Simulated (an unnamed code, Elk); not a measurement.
**BaHfP2 (model structure): optical spectrum from first principles**

Aim: the dielectric function of BaHfP2 (model structure), and the optical constants that follow from it. The structure is a model built here, which may or may not match a known phase. It was built so: All N replaced by P and Sr replaced by Ba in the R-3m structure of SrHfN2. The cell is first relaxed with the unnamed code.

Program: Elk 11.2.3 (patched build). Level of theory: DFT, PBE, all-electron APW+lo, Dirac cores, scalar-relativistic bands, independent-particle optical response without local fields. Results are calculated unless marked as measured.

Report form: the programs' logs are mostly left out.

### Step 1. Set-up

Symmetry: R-3m, No. 166, trigonal system. Conventional cell: a = 3.900 Å, b = 3.900 Å, c = 20.639 Å, α = 90.00°, β = 90.00°, γ = 120.00°. Nearest to Hf lie 6 P at 2.63 Å. Ba has 6 P at 3.06 Å nearest. Nearest to P lie 3 Hf at 2.63 Å and 3 Ba at 3.06 Å. All N replaced by P and Sr replaced by Ba in the R-3m structure of SrHfN2. Farther neighbours are not listed.

### Step 2. Relaxation

The structure was built or cut out here, so it is relaxed before any spectrum is computed.

This step: DFT, PBE, plane-wave PAW, default files, scalar-relativistic, relaxation (unnamed code).

The input, input.yaml:

```yaml
crystal:
  lattice:
    - [1.9497858913, 1.1257094092, 6.87973097]
    - [-1.9497858913, 1.1257094092, 6.87973097]
    - [0.0, -2.2514188185, 6.87973097]
  atoms:
    - { symbol: Hf, position: [0.5, 0.5, 0.5] }
    - { symbol: Ba, position: [0.0, 0.0, 0.0] }
    - { symbol: P, position: [0.767368, 0.767368, 0.767368] }
    - { symbol: P, position: [0.232632, 0.232632, 0.232632] }
kpoints:
  mp_grid: { grid: [7, 7, 7] }
scf:
  occupations: { method: fermi_dirac, width: 0.05 }
hamiltonian:
  xc: pbe
output:
  forces: true
  stress: true
relax:
  f_tol: 0.02
  max_steps: 50
  cell: {}
```

Run with:

```
dft run input.yaml --threads 4 --pin off --max-ram 8192MiB --backend cpu --events-out ev --progress --plain --runs-dir out
```

The job ended after 17 s (4 threads of Arm Neoverse N1, shared host; peak memory 0.5 GiB).

Relaxation path:

| step | energy less that of the first step (eV) | largest force component (eV/Å) | pressure (GPa) | volume (Å³) |
| --- | --- | --- | --- | --- |
| 1 | 0.0000 | 0.0354 | 7.27 | 90.60 |
| 2 | -0.1761 | 0.0697 | -0.87 | 99.31 |
| 3 | -0.1797 | 0.0196 | -0.09 | 98.25 |
| 4 | -0.1798 | 0.0128 | 0.02 | 98.17 |
| 5 | -0.1798 | 0.0001 | 0.00 | 98.17 |
| 6* | -0.1811 | 0.0004 | 0.02 | 98.17 |

Relaxation steps marked * repeat the geometry before them on a plane-wave basis chosen anew for their cell, so energy and pressure can jump there.

Forces are held to the 12 operations that the run works with; a distortion that breaks them can't arise in this run.

| conventional cell, symmetrised | before | after | change |
| --- | --- | --- | --- |
| a (Å) | 3.900 | 3.965 | +1.7 % |
| b (Å) | 3.900 | 3.965 | +1.7 % |
| c (Å) | 20.639 | 21.629 | +4.8 % |
| volume (Å³/atom) | 22.65 | 24.54 | +8.4 % |

The atoms that moved most (Å, as changes of fractional coordinates times the final cell):

| atom | dx | dy | dz | length |
| --- | --- | --- | --- | --- |
| P3 | 0.000 | 0.000 | 0.018 | 0.018 |
| P4 | 0.000 | 0.000 | -0.018 | 0.018 |

The relaxed structure:

```cif
data_structure
_symmetry_space_group_name_H-M 'P 1'
_symmetry_Int_Tables_number 1
_cell_length_a 7.5644
_cell_length_b 7.5644
_cell_length_c 7.5644
_cell_angle_alpha 30.389
_cell_angle_beta 30.389
_cell_angle_gamma 30.389
_cell_volume 98.17
loop_
_atom_site_label
_atom_site_type_symbol
_atom_site_fract_x
_atom_site_fract_y
_atom_site_fract_z
_atom_site_occupancy
Hf1 Hf 0.50000 0.50000 0.50000 1
Ba2 Ba 0.00000 0.00000 0.00000 1
P3 P 0.76819 0.76819 0.76819 1
P4 P 0.23181 0.23181 0.23181 1
```

The relaxation ends with a largest force component of 3.6e-4 eV/Å and a pressure of 0.02 GPa.

### Step 3. Ground state

The self-consistent density comes first; it also tells whether there is a gap, which decides the occupations and the need for a Drude term.

This step: DFT, PBE, all-electron APW+lo, Dirac cores, scalar-relativistic bands, ground state (Elk 11.2.3 (patched build)).

The input, elk.in:

```
tasks
  0
  120

xctype
  20

nempty
  14

lorbcnd
  .true.

rgkmax
  7.0

swidth
  0.0018375

maxscl
  100

epsengy
  1e-05

sppath
  './'

avec
  3.746591854709 2.163095815828 13.624253889543
  -3.746591854709 2.163095815828 13.624253889543
  0.000000000000 -4.326191631751 13.624253889528

atoms
  3
  'Hf.in'
  1
  0.500000000000 0.500000000000 0.500000000000   0.000 0.000 0.000
  'Ba.in'
  1
  1.000000000000 1.000000000000 1.000000000000   0.000 0.000 0.000
  'P.in'
  2
  0.768192299200 0.768192299200 0.768192299200   0.000 0.000 0.000
  0.231807700800 0.231807700800 0.231807700800   0.000 0.000 0.000

ngridk
  9 9 9
```

Run with:

```
OMP_NUM_THREADS=4 elk
```

This step gave:

| Property | Result |
| --- | --- |
| total energy | -23922 Ha |
| Fermi energy | 7.005 eV |
| DOS at the Fermi level | 0.7548 states/eV/cell |

There are states at the Fermi level within the smearing, so the occupations stay smeared and the carriers get a Drude term.

### Step 4. Independent particles

With the density converged, the vertical transitions are summed over the zone.

This step: DFT, PBE, all-electron APW+lo, Dirac cores, scalar-relativistic bands, independent-particle optical response without local fields (Elk 11.2.3 (patched build)).

Edit elk.in of step 3 so:

```diff
@@ -1,4 +1,10 @@
 tasks
-  0
-  120
+  121
+
+optcomp
+  1 1
+  3 3
+
+intraband
+  .true.
 
@@ -17,9 +23,7 @@
 swidth
-  0.0018375
+  0.0036749
 
-maxscl
-  100
-
-epsengy
-  1e-05
+wplot
+  400 100 0
+  0.0 0.80849
```

Run with:

```
OMP_NUM_THREADS=4 elk
```

Numbers from this step:

* Drude plasma energy, first axis: 1.871 eV

The Im ε has structure finer than the step of the table below, so its rows give means over 0.5 eV, whole bins alone (the curve runs from 0.330 to 21.9 eV). Peaks (eV: height): E ∥ x 1.05: 25.4, 4.13: 10.9; E ∥ z 1.10: 19.1, 4.29: 10.8.

Sum at mesh points, not converged in k. Table of Im ε by photon energy; means over each step:

| photon energy (eV) | E ∥ x | E ∥ z |
| --- | --- | --- |
| 1.0 | 20.3 | 13.1 |
| 1.5 | 18.8 | 9.98 |
| 2.0 | 12.5 | 6.16 |
| 2.5 | 7.37 | 6.33 |
| 3.0 | 9.14 | 6.97 |
| 3.5 | 9.76 | 8.14 |
| 4.0 | 10.1 | 9.98 |
| 4.5 | 9.35 | 10.0 |
| 5.0 | 9.33 | 9.46 |
| 5.5 | 8.20 | 9.76 |
| 6.0 | 5.87 | 8.17 |
| 6.5 | 5.55 | 9.02 |
| 7.0 | 4.97 | 8.11 |
| 7.5 | 4.13 | 5.05 |
| 8.0 | 3.75 | 3.26 |
| 8.5 | 2.68 | 2.38 |
| 9.0 | 2.29 | 1.75 |
| 9.5 | 1.85 | 1.63 |
| 10.0 | 1.58 | 1.45 |
| 10.5 | 1.36 | 1.21 |
| 11.0 | 1.14 | 1.09 |
| 11.5 | 1.25 | 1.11 |
| 12.0 | 1.17 | 1.10 |
| 12.5 | 1.34 | 1.18 |
| 13.0 | 1.71 | 1.32 |
| 13.5 | 1.45 | 1.14 |
| 14.0 | 1.38 | 0.962 |
| 14.5 | 1.52 | 0.891 |
| 15.0 | 1.75 | 1.14 |
| 15.5 | 1.60 | 1.08 |
| 16.0 | 1.27 | 1.14 |
| 16.5 | 1.23 | 1.72 |
| 17.0 | 1.22 | 1.56 |
| 17.5 | 1.18 | 1.24 |
| 18.0 | 0.998 | 1.15 |
| 18.5 | 0.873 | 1.06 |
| 19.0 | 0.614 | 0.833 |
| 19.5 | 0.550 | 0.650 |
| 20.0 | 0.522 | 0.558 |
| 20.5 | 0.534 | 0.550 |
| 21.0 | 0.422 | 0.465 |
| 21.5 | 0.405 | 0.369 |

Values under 1 per cm are given as 1; sum at mesh points, not converged in k. Absorption coefficient against photon energy:

| photon energy (eV) | E ∥ x (1/cm) | E ∥ z (1/cm) |
| --- | --- | --- |
| 0.99 | 2.3e5 | 1.6e5 |
| 1.98 | 5.3e5 | 2.2e5 |
| 3.03 | 5.1e5 | 3.8e5 |
| 4.02 | 7.6e5 | 6.5e5 |
| 5.01 | 1.1e6 | 9.3e5 |
| 6.00 | 1.1e6 | 1.1e6 |
| 6.99 | 1.3e6 | 1.8e6 |
| 7.98 | 1.4e6 | 1.6e6 |
| 9.02 | 1.3e6 | 1.4e6 |
| 10.01 | 1.1e6 | 1.2e6 |
| 11.00 | 9.4e5 | 1.0e6 |
| 11.99 | 8.4e5 | 9.1e5 |
| 12.98 | 1.1e6 | 1.1e6 |
| 14.03 | 1.0e6 | 9.0e5 |
| 15.02 | 1.3e6 | 9.0e5 |
| 16.01 | 1.3e6 | 9.4e5 |
| 17.00 | 1.4e6 | 1.6e6 |
| 17.99 | 1.4e6 | 1.4e6 |
| 18.98 | 1.2e6 | 1.5e6 |
| 20.02 | 9.2e5 | 1.0e6 |
| 21.01 | 9.0e5 | 9.7e5 |

The loss function −Im 1/ε at q → 0 has structure finer than the step of the table below, so its rows give means over 1 eV, whole bins alone (the curve runs from 0.330 to 21.9 eV). Peaks (eV: height): E ∥ x 11.2: 0.935, 19.8: 2.18, 21.1: 2.52; E ∥ z 14.5: 1.11, 19.9: 2.01, 21.6: 2.58.

Sum at mesh points, not converged in k. Loss function −Im 1/ε at q → 0 against energy loss; means over each step:

| energy loss (eV) | E ∥ x | E ∥ z |
| --- | --- | --- |
| 1 | 0.0296 | 0.0615 |
| 2 | 0.0831 | 0.0824 |
| 3 | 0.0806 | 0.0665 |
| 4 | 0.0913 | 0.0737 |
| 5 | 0.108 | 0.0950 |
| 6 | 0.154 | 0.117 |
| 7 | 0.181 | 0.106 |
| 8 | 0.224 | 0.151 |
| 9 | 0.324 | 0.276 |
| 10 | 0.503 | 0.454 |
| 11 | 0.797 | 0.773 |
| 12 | 0.782 | 0.901 |
| 13 | 0.585 | 0.774 |
| 14 | 0.663 | 0.982 |
| 15 | 0.585 | 0.790 |
| 16 | 0.762 | 0.639 |
| 17 | 0.808 | 0.653 |
| 18 | 0.965 | 0.869 |
| 19 | 1.44 | 1.16 |
| 20 | 1.88 | 1.74 |
| 21 | 2.14 | 2.13 |

The reflectivity at normal incidence has structure finer than the step of the table below, so its rows give means over 0.5 eV, whole bins alone (the curve runs from 0.330 to 21.9 eV). Peaks (eV: height): E ∥ x 1.05: 52.8, 5.61: 45.7, 7.48: 44.1, 8.47: 45.0, 15.84: 22.1, 18.87: 28.9, 20.96: 19.2; E ∥ z 1.10: 48.1, 5.56: 41.9, 7.92: 58.0, 12.98: 18.7, 19.09: 27.2.

Sum at mesh points, not converged in k. Reflectivity at normal incidence against photon energy; means over each step:

| photon energy (eV) | E ∥ x (%) | E ∥ z (%) |
| --- | --- | --- |
| 1.0 | 50.2 | 42.1 |
| 1.5 | 48.4 | 36.5 |
| 2.0 | 44.1 | 28.1 |
| 2.5 | 30.7 | 29.3 |
| 3.0 | 34.5 | 30.7 |
| 3.5 | 36.1 | 33.0 |
| 4.0 | 37.5 | 36.1 |
| 4.5 | 38.0 | 37.0 |
| 5.0 | 40.5 | 36.8 |
| 5.5 | 43.9 | 40.5 |
| 6.0 | 39.4 | 37.6 |
| 6.5 | 38.3 | 41.8 |
| 7.0 | 38.9 | 50.3 |
| 7.5 | 41.0 | 55.6 |
| 8.0 | 40.0 | 55.5 |
| 8.5 | 43.3 | 53.5 |
| 9.0 | 37.9 | 51.5 |
| 9.5 | 38.7 | 41.5 |
| 10.0 | 32.0 | 40.3 |
| 10.5 | 30.7 | 35.9 |
| 11.0 | 22.2 | 28.1 |
| 11.5 | 15.8 | 21.3 |
| 12.0 | 13.4 | 17.7 |
| 12.5 | 9.78 | 13.2 |
| 13.0 | 15.3 | 16.9 |
| 13.5 | 15.0 | 16.9 |
| 14.0 | 12.4 | 13.4 |
| 14.5 | 13.6 | 9.90 |
| 15.0 | 15.1 | 8.53 |
| 15.5 | 20.5 | 9.71 |
| 16.0 | 20.1 | 7.44 |
| 16.5 | 17.1 | 13.2 |
| 17.0 | 17.9 | 18.7 |
| 17.5 | 20.9 | 19.1 |
| 18.0 | 22.5 | 18.6 |
| 18.5 | 24.3 | 21.2 |
| 19.0 | 26.1 | 25.0 |
| 19.5 | 22.0 | 23.4 |
| 20.0 | 15.7 | 18.9 |
| 20.5 | 16.5 | 17.5 |
| 21.0 | 17.6 | 19.5 |
| 21.5 | 12.6 | 16.6 |

At chosen wavelengths:

| wavelength (nm) | n x | k x | R (%) x | 1/α x | n z | k z | R (%) z | 1/α z |
| --- | --- | --- | --- | --- | --- | --- | --- | --- |
| 1064 | 4.22 | 2.650 | 50.7 | 32 nm | 3.45 | 2.407 | 46.1 | 35 nm |
| 633 | 2.61 | 2.682 | 48.4 | 19 nm | 2.60 | 1.111 | 26.8 | 45 nm |
| 532 | 2.40 | 1.517 | 30.7 | 28 nm | 2.82 | 1.118 | 28.8 | 38 nm |
| 405 | 2.80 | 1.626 | 34.5 | 20 nm | 2.90 | 1.202 | 30.4 | 27 nm |
| 365 | 2.78 | 1.759 | 36.0 | 17 nm | 3.00 | 1.226 | 31.4 | 24 nm |
| 308 | 2.72 | 1.879 | 37.3 | 13 nm | 2.85 | 1.597 | 34.4 | 15 nm |
| 193 | 1.49 | 1.846 | 38.0 | 8.3 nm | 2.15 | 2.109 | 40.2 | 7.3 nm |

In reflection the computed colour is faintly pink-red: x = 0.329, y = 0.324, luminous reflectivity 32 %.

### Step 5. What came out

```
Drude plasma energy, first axis : 1.87 eV
```

What this shows: At this level (PBE, independent particles) BaHfP2 is a metal with a Drude plasma energy of 1.9 eV along x and 2.2 eV along z. The mesh is too coarse to trust the carriers' weight, the reflectivity or the colour to better than tens of per cent. The cell grew by 8.4 % in volume. Along x the bare Drude plasma energy is 1.9 eV; Re ε first rises through zero at 0.36 eV, far lower, because interband transitions screen the carriers. Im ε is 11 there, so the loss peak at that energy is weak. In reflection the computed colour is faintly pink-red: x = 0.329, y = 0.324, luminous reflectivity 32 %. The carriers' damping of 0.1 eV is typed, not computed; at 0.8 eV the carriers give 5 % of Im ε along the first axis; the rest comes from the sum over bands, which at low energy also holds close bands and the noise of the mesh. Spin-orbit coupling is left out although heavy atoms are present. The sum runs over mesh points 0.21 Å⁻¹ apart with no interpolation, so peaks are partly noise of the mesh, and the Drude plasma energy, a sum over the Fermi surface, isn't converged. Besides steps told in other documents, this task had 1 step that ran out of time; those not told in a step above aren't shown.

[Machine, clock and banner lines and Python warnings are left out of the logs.]

[Logs are printed without paths, hosts, clocks, repeated set-up lines and the standing remarks that a program may print on its own settings, such as how far it seeks lower states.]

[Hosts, paths, dates, database ids (printed as entryN), source tags and the programs' standing remarks are cut or masked in the printed files.]
